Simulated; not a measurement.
## W_Hf (−1) in a 96-atom cell of HfO2 (P2_1/c)

Wanted: the geometry of W_Hf at charge −1 in HfO2 (P2_1/c), and the states that it brings. We take a cell of 96 host atoms with 1 Hf taken out and 1 W put in.

Program: an electronic-structure code. Level of theory: plane-wave PAW DFT, r2SCAN; relaxation and single points of a defect supercell at fixed charge in a uniform background. Results are calculated unless marked as measured.

### 1. Starting point

The cell holds 96 atoms: 31 Hf, 64 O and 1 W. Cell: a = 10.229 Å, b = 10.363 Å, c = 10.593 Å, α = 90.0°, β = 99.5°, γ = 90.0°. It derives from HfO2 (space group P2_1/c). Nearest the centre at fractional (0.638, 0.521, 0.604): W88 at 0.00 Å, O93 at 2.04 Å, O22 at 2.05 Å, O68 at 2.14 Å, O84 at 2.14 Å, O91 at 2.16 Å, O53 at 2.24 Å, O90 at 2.25 Å. The cell carries charge −1.

The host's dielectric constants go in as inputs: principal values (4.68, 5.06, 5.10) for the electrons alone, principal values (15.30, 19.46, 21.76) with the ions, computed on the host (DFPT, PBEsol, on the r2SCAN cell), and a cell off the functional's own equilibrium shifts the ionic part.

The cell's shortest repeat is 10.2 Å.

The run is spin-polarised, with the moment locked to 1 μB.

### 2. Relaxation, r2SCAN

Each atom starts 0.05 Å or so off its site in a random direction. Forces are taken at one point at (¼, ¼, ¼). The cell holds 1 electron more than the neutral one, with a uniform background that keeps it neutral on the whole. The electron count is odd, so at least one spin is unpaired; this run locks the moment at 1 μB.

Input file qm1_M1.relax/input.yaml:

```yaml
crystal:
  lattice:
    - [10.22945049, 0.0, 0.00878192]
    - [0.0, 10.36262867, 0.0]
    - [-1.7504376, 0.0, 10.44767514]
  atoms:
    - { symbol: Hf, position: [0.13808867, 0.22908642, 0.35413071] }
    - { symbol: Hf, position: [0.36191133, 0.47908642, 0.39586929] }
[... 2 atom lines left out ...]
    - { symbol: O, position: [0.22399849, 0.37118579, 0.48921096] }
[... 5 atom lines left out ...]
    - { symbol: O, position: [0.46502867, 0.33326232, 0.32786839] }
[... 2 atom lines left out ...]
    - { symbol: Hf, position: [0.36191133, 0.47908642, 0.89586929] }
    - { symbol: Hf, position: [0.36191133, 0.27091358, 0.64586929] }
[... 6 atom lines left out ...]
    - { symbol: O, position: [0.46502867, 0.41673768, 0.57786839] }
    - { symbol: O, position: [0.46502867, 0.33326232, 0.82786839] }
[... 6 atom lines left out ...]
    - { symbol: O, position: [0.27600151, 0.62118579, 0.26078904] }
[... 4 atom lines left out ...]
    - { symbol: O, position: [0.46502867, 0.83326232, 0.32786839] }
    - { symbol: O, position: [0.03497133, 0.58326232, 0.42213161] }
[... 2 atom lines left out ...]
    - { symbol: Hf, position: [0.36191133, 0.77091358, 0.64586929] }
[... 2 atom lines left out ...]
    - { symbol: O, position: [0.27600151, 0.62118579, 0.76078904] }
    - { symbol: O, position: [0.27600151, 0.62881421, 0.51078904] }
[... 1 atom line left out ...]
    - { symbol: O, position: [0.03497133, 0.66673768, 0.67213161] }
    - { symbol: O, position: [0.46502867, 0.91673768, 0.57786839] }
    - { symbol: O, position: [0.46502867, 0.83326232, 0.82786839] }
    - { symbol: O, position: [0.03497133, 0.58326232, 0.92213161] }
    - { symbol: Hf, position: [0.63808867, 0.22908642, 0.35413071] }
    - { symbol: Hf, position: [0.86191133, 0.47908642, 0.39586929] }
[... 2 atom lines left out ...]
    - { symbol: O, position: [0.72399849, 0.37118579, 0.48921096] }
[... 2 atom lines left out ...]
    - { symbol: O, position: [0.72399849, 0.37881421, 0.23921096] }
[... 4 atom lines left out ...]
    - { symbol: Hf, position: [0.63808867, 0.22908642, 0.85413071] }
    - { symbol: Hf, position: [0.86191133, 0.47908642, 0.89586929] }
    - { symbol: Hf, position: [0.86191133, 0.27091358, 0.64586929] }
[... 1 atom line left out ...]
    - { symbol: O, position: [0.72399849, 0.37118579, 0.98921096] }
    - { symbol: O, position: [0.77600151, 0.12118579, 0.76078904] }
    - { symbol: O, position: [0.77600151, 0.12881421, 0.51078904] }
    - { symbol: O, position: [0.72399849, 0.37881421, 0.73921096] }
    - { symbol: O, position: [0.53497133, 0.16673768, 0.67213161] }
    - { symbol: O, position: [0.96502867, 0.41673768, 0.57786839] }
    - { symbol: O, position: [0.96502867, 0.33326232, 0.82786839] }
[... 1 atom line left out ...]
    - { symbol: Hf, position: [0.63808867, 0.72908642, 0.35413071] }
[... 3 atom lines left out ...]
    - { symbol: O, position: [0.72399849, 0.87118579, 0.48921096] }
    - { symbol: O, position: [0.77600151, 0.62118579, 0.26078904] }
    - { symbol: O, position: [0.77600151, 0.62881421, 0.01078904] }
[... 1 atom line left out ...]
    - { symbol: O, position: [0.53497133, 0.66673768, 0.17213161] }
[... 2 atom lines left out ...]
    - { symbol: O, position: [0.53497133, 0.58326232, 0.42213161] }
    - { symbol: Hf, position: [0.63808867, 0.72908642, 0.85413071] }
[... 1 atom line left out ...]
    - { symbol: Hf, position: [0.86191133, 0.77091358, 0.64586929] }
    - { symbol: W, position: [0.63808867, 0.52091358, 0.60413071], spin: 1.0 }
[... 1 atom line left out ...]
    - { symbol: O, position: [0.77600151, 0.62118579, 0.76078904] }
    - { symbol: O, position: [0.77600151, 0.62881421, 0.51078904] }
    - { symbol: O, position: [0.72399849, 0.87881421, 0.73921096] }
    - { symbol: O, position: [0.53497133, 0.66673768, 0.67213161] }
[... 2 atom lines left out ...]
    - { symbol: O, position: [0.53497133, 0.58326232, 0.92213161] }
  host:
    repeats: [2, 2, 2]
    atoms:
      - { symbol: Hf, position: [0.27617734, 0.45817284, 0.70826142] }
      - { symbol: Hf, position: [0.72382266, 0.95817284, 0.79173858] }
      # ... 10 more atoms of the perfect host
total_charge: -1
basis:
  ecutwfc: 500
  xc_grid: 2
hamiltonian:
  xc: r2scan
  pseudopotentials: { kind: paw, paw: { folder: soft_1 } }
kpoints:
  mp_grid: { grid: [1, 1, 1], shift: [0.25, 0.25, 0.25] }
magnetization:
  spin_polarized: true
  initial_magnetization: 1
  spin_locking: { lock_magnetization: hard }
scf:
  occupations: { method: fixed }
  max_iter: 80
output:
  forces: true
  charged_corrections:
    epsilon: [[5.04, 0.0, 0.14], [0.0, 5.06, 0.0], [0.14, 0.0, 4.74]]
    static_epsilon: [[21.35, 0.0, 1.58], [0.0, 19.46, 0.0], [1.58, 0.0, 15.71]]
    defect_position: [0.638089, 0.520914, 0.604131]
relax:
  f_tol: 0.02
  max_steps: 80
  random_displacement: { amplitude: 0.05, seed: 5354 }
checkpoint:
  write: "../qm1_M1.relax.run"
  compress: false
  write_wavefunctions: true
  write_every: 100000
```

Started as:

```sh
$ dft run input.yaml --threads 32 --pin off --max-ram 56524MiB --backend cuda --events-out ev --progress --plain --runs-dir out --max-vram 78GiB
```

Numbers of over 12 decimals in the logs are rounded to 6 here.

Log:

```text
[... repeated set-up lines and file paths are left out, and long positions are rounded to six places ...]
Warning: This run holds its total moment fixed (magnetization.spin_locking.lock_magnetization: hard) and mixes its density by anderson or broyden (scf.mixing.algorithm, typed or taken by auto). [...]
Engine: dft, aarch64-unknown-linux-gnu
Pseudopotentials: kind: paw
Pseudopotential: Hf, paw, valence charge 26, recommended cutoff 500 eV (meta_gga), soft_1/Hf.paw
Pseudopotential: O, paw, valence charge 6, recommended cutoff 500 eV (meta_gga), soft_1/O.paw
Pseudopotential: W, paw, valence charge 14, recommended cutoff 500 eV (meta_gga), soft_1/W.paw
Functional definition: r2SCAN
  parameter k0 = 0.174
  parameter k1 = 0.065
  parameter a1 = 4.9479
  exchange = r2scan_x(k0 = k0, k1 = k1, a1 = a1)
  correlation = r2scan_c
[...]
Crystal: 96 atoms, lattice volume = 1107.655 Å³
Basis set: ecut = 500 eV, 28081 PW (Γ), exchange–correlation on 150×160×160 points (8 copies of the dense FFT grid, shifted against one another)
Bands: 724, of which v1, the nominal top of the filled ones, is band 603 counted from 1 (602 counted from 0)
Symmetry: 1 space group operations
k-points: 1
Non-local potential: Hf, projectors of the file, l = 0: 3, l = 1: 2, l = 2: 2, l = 3: 3
Non-local potential: O, projectors of the file, l = 0: 2, l = 1: 2, l = 2: 1
Non-local potential: W, projectors of the file, l = 0: 3, l = 1: 2, l = 2: 2, l = 3: 1
PAW form: soft (Blöchl's): semilocal exchange-correlation on the pseudo side does not see the compensation charge
PAW frozen core: Hf, regenerated for the run's functional (the file was generated under x = pbe(κ = 0.804, μ = 0.219515), c = pbe(β = 0.066725))
PAW frozen core: O, regenerated for the run's functional (the file was generated under x = pbe(κ = 0.804, μ = 0.219515), c = pbe(β = 0.066725))
PAW frozen core: W, regenerated for the run's functional (the file was generated under x = pbe(κ = 0.804, μ = 0.219515), c = pbe(β = 0.066725))
PAW one-centre angular grid: Hf, 974 points (default); XC on 224 Gauss nodes
PAW one-centre angular grid: O, 302 points (default); XC on 160 Gauss nodes
PAW one-centre angular grid: W, 590 points (default); XC on 160 Gauss nodes
Initial density: superposition of atomic densities (chi_scale 0.1, normalization cell, long waves kept (reshape's long-wave potential 0.61 eV rms))
Starting moments: Σ|m| = 1 μB on 1 of 96 sites
Initial wavefunctions: pseudopotential atomic-orbital guess
[...]
Functional: x = r2scan, c = r2scan; τ floored in thin density (d = 2e-4 eV/Å³)
SCF iter   1: F=—  HF=-534734.754081 eV  |F-HF|=—  |Δ(HF+E_count)|=         —  Δρ=4.99e-2 (↑4.99e-2 ↓4.59e-2)  dr2=1.78e2  dr2_τ=1.79e0  dr2_m=4.06e-1  M=1.000 μB ∫|m|=1.080 μB  β_m=1.20  ethr=3.10e-3  ⟨swp⟩=4.0  Hψ=3928  notcnv=0  defer=226
preconditioner: auto → Resta (q_TF=auto, 2.767 Å⁻¹)  ε∞=4.5  [insulator: Δε(μ)=0.106 eV  Ē_g=20.025 eV  n_scr=410 (ndim 8)  ℏωp=37.7 eV  f_vac=0.008  ε∞_Penn≈4.5]
spin=Collinear: Resta preconditioning applied to the charge; magnetization (m = ρ↑ − ρ↓) channel mixes plain (no charge-response kernel on spin).
SCF iter   2: F=—  HF=-534712.054522 eV  |F-HF|=—  |Δ(HF+E_count)|=    2.27e1  Δρ=3.22e-2 (↑3.15e-2 ↓3.22e-2)  dr2=7.16e1  dr2_τ=4.69e-1  dr2_m=1.99e-2  M=1.000 μB ∫|m|=1.111 μB  β_m=1.20  ethr=3.10e-3  ⟨swp⟩=2.0  Hψ=2802  notcnv=0  defer=230  κ⁻¹=1.0e0(r=1)
[...]
SCF 1 converged in 24 iterations: F = -534708.122654 eV  dr2 = 3.11e-7
[...]
SCF 2 converged in 10 iterations: F = -534709.596650 eV  dr2 = 5.47e-6
[...]
SCF 3 converged in 7 iterations: F = -534710.215530 eV  dr2 = 3.30e-5
[...]
SCF 4 converged in 7 iterations: F = -534710.343088 eV  dr2 = 2.15e-5
[...]
SCF 5 converged in 9 iterations: F = -534710.337388 eV  dr2 = 5.24e-6
[...]
SCF 6 converged in 13 iterations: F = -534710.407049 eV  dr2 = 1.23e-8
[...]
SCF 7 converged in 10 iterations: F = -534710.402247 eV  dr2 = 3.06e-7
[...]
SCF 8 converged in 10 iterations: F = -534710.416595 eV  dr2 = 7.10e-8
[...]
SCF 9 converged in 7 iterations: F = -534710.418309 eV  dr2 = 6.37e-7
[...]
SCF 10 converged in 8 iterations: F = -534710.418898 eV  dr2 = 7.01e-8
[...]
SCF 11 converged in 2 iterations: F = -534710.418898 eV  dr2 = 4.35e-8
[...]
- { symbol: Hf, position: [0.363231, 0.769661, 0.647123] }
    - { symbol: Hf, position: [0.137313, 0.521817, 0.603489] }
    - { symbol: O, position: [0.223350, 0.871163, 0.989357] }
    - { symbol: O, position: [0.273508, 0.621538, 0.761894] }
    - { symbol: O, position: [0.276469, 0.629615, 0.510749] }
    - { symbol: O, position: [0.222582, 0.879522, 0.739891] }
    - { symbol: O, position: [0.033228, 0.665898, 0.671619] }
    - { symbol: O, position: [0.463606, 0.918612, 0.578718] }
    - { symbol: O, position: [0.463825, 0.833588, 0.829535] }
    - { symbol: O, position: [0.033987, 0.582872, 0.921732] }
    - { symbol: Hf, position: [0.638316, 0.228917, 0.354892] }
    - { symbol: Hf, position: [0.860728, 0.478261, 0.396041] }
    - { symbol: Hf, position: [0.862268, 0.270759, 0.146136] }
    - { symbol: Hf, position: [0.637731, 0.020879, 0.103761] }
    - { symbol: O, position: [0.722064, 0.370524, 0.489888] }
    - { symbol: O, position: [0.775805, 0.120745, 0.260789] }
    - { symbol: O, position: [0.775656, 0.129013, 0.010720] }
    - { symbol: O, position: [0.723777, 0.378190, 0.239383] }
    - { symbol: O, position: [0.534445, 0.166376, 0.172463] }
    - { symbol: O, position: [0.964567, 0.416205, 0.076911] }
    - { symbol: O, position: [0.966246, 0.332246, 0.326475] }
    - { symbol: O, position: [0.534116, 0.083531, 0.422221] }
    - { symbol: Hf, position: [0.638073, 0.230552, 0.853665] }
    - { symbol: Hf, position: [0.859803, 0.478697, 0.894013] }
    - { symbol: Hf, position: [0.858858, 0.274447, 0.645524] }
    - { symbol: Hf, position: [0.637462, 0.021244, 0.604451] }
    - { symbol: O, position: [0.723212, 0.371408, 0.990173] }
    - { symbol: O, position: [0.775546, 0.121089, 0.760848] }
    - { symbol: O, position: [0.775366, 0.129517, 0.510816] }
    - { symbol: O, position: [0.722215, 0.379158, 0.740805] }
    - { symbol: O, position: [0.535090, 0.167445, 0.672208] }
    - { symbol: O, position: [0.966839, 0.414687, 0.575542] }
    - { symbol: O, position: [0.965265, 0.334511, 0.826668] }
    - { symbol: O, position: [0.534431, 0.083333, 0.922259] }
    - { symbol: Hf, position: [0.640487, 0.729186, 0.356148] }
    - { symbol: Hf, position: [0.862364, 0.978549, 0.396566] }
    - { symbol: Hf, position: [0.861020, 0.770345, 0.144814] }
    - { symbol: Hf, position: [0.637738, 0.521013, 0.104297] }
    - { symbol: O, position: [0.722392, 0.873430, 0.489064] }
    - { symbol: O, position: [0.775882, 0.620633, 0.257107] }
    - { symbol: O, position: [0.775072, 0.628432, 0.008509] }
    - { symbol: O, position: [0.723740, 0.878305, 0.239157] }
    - { symbol: O, position: [0.533975, 0.665205, 0.174911] }
    - { symbol: O, position: [0.964518, 0.916688, 0.077383] }
    - { symbol: O, position: [0.964633, 0.832676, 0.326991] }
    - { symbol: O, position: [0.540703, 0.581464, 0.425549] }
    - { symbol: Hf, position: [0.634915, 0.727117, 0.851909] }
    - { symbol: Hf, position: [0.860725, 0.978262, 0.894973] }
    - { symbol: Hf, position: [0.855912, 0.767795, 0.643818] }
    - { symbol: W, position: [0.643957, 0.526831, 0.598199] }
    - { symbol: O, position: [0.723220, 0.870898, 0.989109] }
    - { symbol: O, position: [0.775535, 0.620266, 0.758320] }
    - { symbol: O, position: [0.790223, 0.629311, 0.501922] }
    - { symbol: O, position: [0.721346, 0.878606, 0.738994] }
    - { symbol: O, position: [0.531039, 0.666456, 0.675044] }
    - { symbol: O, position: [0.963527, 0.916050, 0.577729] }
    - { symbol: O, position: [0.962746, 0.832689, 0.827140] }
    - { symbol: O, position: [0.532826, 0.583869, 0.924844] }
```

Wall time 23 s (1 × NVIDIA GB200 with 32 threads of Arm Neoverse V2, shared host); peak memory 4.2 GiB; 77 s of CPU time.

The steps of the relaxation:

```csv
step,energy less that of the first step (eV),largest force component (eV/Å)
1,0.0000,2.0528
2,-1.4740,0.9495
3,-2.0929,0.5087
4,-2.2204,0.3094
5,-2.2147,0.7257
6,-2.2844,0.1061
7,-2.2796,0.4455
8,-2.2939,0.1027
9,-2.2957,0.0407
10,-2.2962,0.0196
```

Relaxation steps 5, 7 were tried and not accepted.

The atoms that moved most (Å, from the sites as typed, ahead of the random displacement, the mean shift of all atoms taken out):

| atom | dx | dy | dz | length |
| --- | --- | --- | --- | --- |
| O91 | 0.164 | 0.005 | -0.091 | 0.187 |
| W88 | 0.073 | 0.061 | -0.061 | 0.113 |
| O84 | 0.055 | -0.019 | 0.037 | 0.069 |
| Hf87 | -0.055 | -0.033 | -0.020 | 0.067 |
| O22 | 0.028 | 0.045 | 0.031 | 0.061 |
| O93 | -0.043 | -0.003 | 0.032 | 0.053 |
| O36 | 0.035 | -0.030 | -0.025 | 0.053 |
| Hf63 | -0.028 | 0.036 | -0.002 | 0.046 |

The largest force component ends at 0.0196 eV/Å, within the tolerance of 0.02 eV/Å. The energy fell by 2.30 eV, counted from the randomly displaced start.

Neighbours of W88 at the end:

```csv
atom,distance (Å)
O84,2.036
O22,2.090
O93,2.098
O68,2.206
O90,2.208
O53,2.209
O91,2.215
Hf87,3.290
Hf2,3.306
Hf73,3.308
```

### 3. Single point on the relaxed structure

The relaxed structure is kept and the sampling changed to a 2×2×2 shifted mesh. This run also reports how far each state near the gap is spread, and the spin density at the nuclei.

The sampling is now a 2×2×2 shifted mesh.

Input file qm1_M1.point/input.yaml:

```yaml
crystal:
  checkpoint: "../qm1_M1.relax.run"
  host: checkpoint
total_charge: -1
basis:
  ecutwfc: 500
  xc_grid: 2
hamiltonian:
  xc: r2scan
  pseudopotentials: { kind: paw, paw: { folder: soft_1 } }
kpoints:
  mp_grid: { grid: [2, 2, 2], shift: [0.5, 0.5, 0.5] }
magnetization:
  spin_polarized: true
  initial_magnetization: 1
  spin_locking: { lock_magnetization: hard }
scf:
  occupations: { method: fermi_dirac, width: 0.01 }
  max_iter: 80
output:
  forces: true
  eigenvalues: true
  charged_corrections:
    epsilon: [[5.04, 0.0, 0.14], [0.0, 5.06, 0.0], [0.14, 0.0, 4.74]]
    static_epsilon: [[21.35, 0.0, 1.58], [0.0, 19.46, 0.0], [1.58, 0.0, 15.71]]
    defect_position: [0.638089, 0.520914, 0.604131]
  eigenstates: { localisation: true }
  populations: true
  efg: {}
checkpoint:
  read: "../qm1_M1.relax.run"
  write: "../qm1_M1.point.run"
  compress: false
  write_wavefunctions: false
  write_every: 100000
```

Log:

```text
[...]
crystal.checkpoint: the structure is that of <dir>, a `relax` run, at its step 10: its result, under r2scan at a charge of -1 e; 96 atoms read, 1 with a starting moment; crystal.structure_sha256 for t [...]
Hf, W: output.efg is read without spin–orbit coupling, which moves field gradients at and beside such atoms by some per cent and up to a factor of two; PAW files take it under magnetization.noncolline [...]
[...]
Crystal: 96 atoms, lattice volume = 1107.655 Å³
Basis set: ecut = 500 eV, 28081 PW (Γ), exchange–correlation on 150×160×160 points (8 copies of the dense FFT grid, shifted against one another)
Bands: 724, of which v1, the nominal top of the filled ones, is band 603 counted from 1 (602 counted from 0)
[...]
k-points: 4 of 8 (time reversal used)
[...]
SCF 1 converged in 7 iterations: F = -534710.412170 eV  dr2 = 4.27e-8
[...]
SCF converged after 7 iterations
[...]
--- Löwdin populations: 96 sites ---
[...]
spilling = 0.002763 (of n_electrons = 1205.000000)
[...]
```

Run time: 17 s. Hardware: 1 × NVIDIA GB200 with 32 threads; peak memory 5.3 GiB; 4.2 min of CPU time.

Under r2SCAN at a 2×2×2 shifted mesh the largest force component on this structure is 0.02 eV/Å.

From eigenstates.tsv, first k-point; energies on the run's zero. The participation number counts the atoms that a state is spread over, of 96; bands count from 0.

```csv
spin,band,energy (eV),occupation,participation,largest share on,share
down,596,12.097,1.00,41.3,O93,0.06
down,597,12.166,1.00,63.4,O93,0.02
down,598,12.209,1.00,40.8,O57,0.04
down,599,12.409,1.00,33.5,O93,0.06
down,600,12.437,1.00,37.6,O22,0.04
down,601,16.507,1.00,4.0,W88,0.49
down,602,17.301,0.00,35.8,W88,0.12
down,603,17.367,0.00,15.6,W88,0.23
down,604,17.435,0.00,57.1,Hf64,0.04
down,605,17.543,0.00,53.4,W88,0.06
down,606,17.642,0.00,54.9,Hf75,0.04
up,597,12.162,1.00,63.4,O34,0.02
up,598,12.204,1.00,40.6,O57,0.04
up,599,12.401,1.00,30.2,O22,0.07
up,600,12.432,1.00,34.0,O94,0.05
up,601,15.620,1.00,2.4,W88,0.64
up,602,16.087,1.00,3.1,W88,0.56
up,603,17.323,0.00,55.7,Hf76,0.04
up,604,17.424,0.00,57.6,Hf64,0.04
up,605,17.512,0.00,62.6,Hf73,0.03
up,606,17.598,0.00,24.3,W88,0.17
up,607,17.662,0.00,51.1,Hf3,0.05
```

Under r2SCAN at the first k-point of a 2×2×2 shifted mesh, the highest filled state is spin down, spread over 4 of 96 atoms, and the lowest empty one, 0.79 eV above it, is spin down, spread over 36 of 96 atoms.

The largest moments in the atoms' spheres: W88 0.49, O68 0.02, O93 0.02, O84 0.01, O90 0.01, O22 0.01 μB.

Contact couplings A = (2/3) μ0 ge μB gN μN ρs / (2S h), for each element's most abundant magnetic isotope:

```csv
atom,isotope,distance from the centre (Å),contact spin density (e/Å³),A (MHz)
W88,183W,0.11,-5.70,-159.2
Hf85,177Hf,3.39,0.391,10.5
Hf2,177Hf,3.28,0.325,8.7
Hf87,177Hf,3.37,0.301,8.1
Hf63,177Hf,3.39,0.272,7.3
Hf15,177Hf,3.87,0.269,7.2
O84,17O,2.08,0.0624,-5.6
Hf61,177Hf,4.01,0.196,5.3
O22,17O,2.00,0.0587,-5.3
Hf73,177Hf,3.40,0.157,4.2
```

From the caveats of place-levels on the r2SCAN run of this state at a 2×2×2 shifted mesh, each cut to its opening words:

- charge −1 (1 μB): flagged: stability check not made

### 4. Results

```yaml
charge: −1
total_moment: 1.00 μB, locked in the input
energy_over_the_lowest_state_of_this_charge_uncorrected: 0.24 eV
energy_gained_in_the_first_finished_relaxation_of_this_state_as_set_up: 2.30 eV, from the randomly displaced start
largest_displacement_from_the_ideal_sites: 0.19 Å
neighbours_of_w88: O 2.04, O 2.09, O 2.10, O 2.21, O 2.21, O 2.21, O 2.22 Å
correction_by_place_levels_image_charge_and_alignment_r2scan: 0.14 eV
move_of_w88_off_its_site: 0.11 Å
highest_filled_state_at_the_first_k_point: spin down, spread over 4 of 96 atoms
lowest_empty_state_at_the_first_k_point: 0.79 eV above it, spin down, spread over 36 of 96 atoms
largest_contact_hyperfine_coupling: -159 MHz (183W, W88)
```

What this shows: At charge −1 the cell relaxes by 2.30 eV from its start (a figure that depends in part on that start) in its first finished relaxation; after the last one (r2SCAN) atoms stand up to 0.19 Å from the ideal sites; at the first k-point the highest filled state is spread over 4 of 96 atoms and the lowest empty one lies 0.79 eV above it. place-levels (r2SCAN) holds charge −1 at 3 μB (lowest) and 1 μB (0.23 eV over the lowest), and puts (0/−1) at 4.19 eV above the valence top, with a gap of 4.60 eV. Another run of this charge, with another spin or start, lies 0.24 eV lower under r2SCAN at a 2×2×2 shifted mesh, so this is not the ground state. The energy fell by 2.296 eV from the randomly displaced start; against the sites as typed, O91 ends farthest off, by 0.19 Å, once the mean shift is taken out. Keep in mind: r2SCAN makes the gap too small and tends to spread out bound carriers; spin–orbit coupling, which can matter with heavy atoms, is left out.

[Logs are printed without paths, hosts, clocks, repeated set-up lines and the standing remarks that a program may print on its own settings, such as how far it seeks lower states.]

[Hosts, paths, dates, database ids (printed as entryN), source tags and the programs' standing remarks are cut or masked in the printed files.]

[A defect's name tells the site on which it was built; relaxed atoms can leave that site.]

[For some hosts the program warned that the k-mesh of the response run may be too coarse for force constants and the static dielectric constant; such warnings are not shown here.]
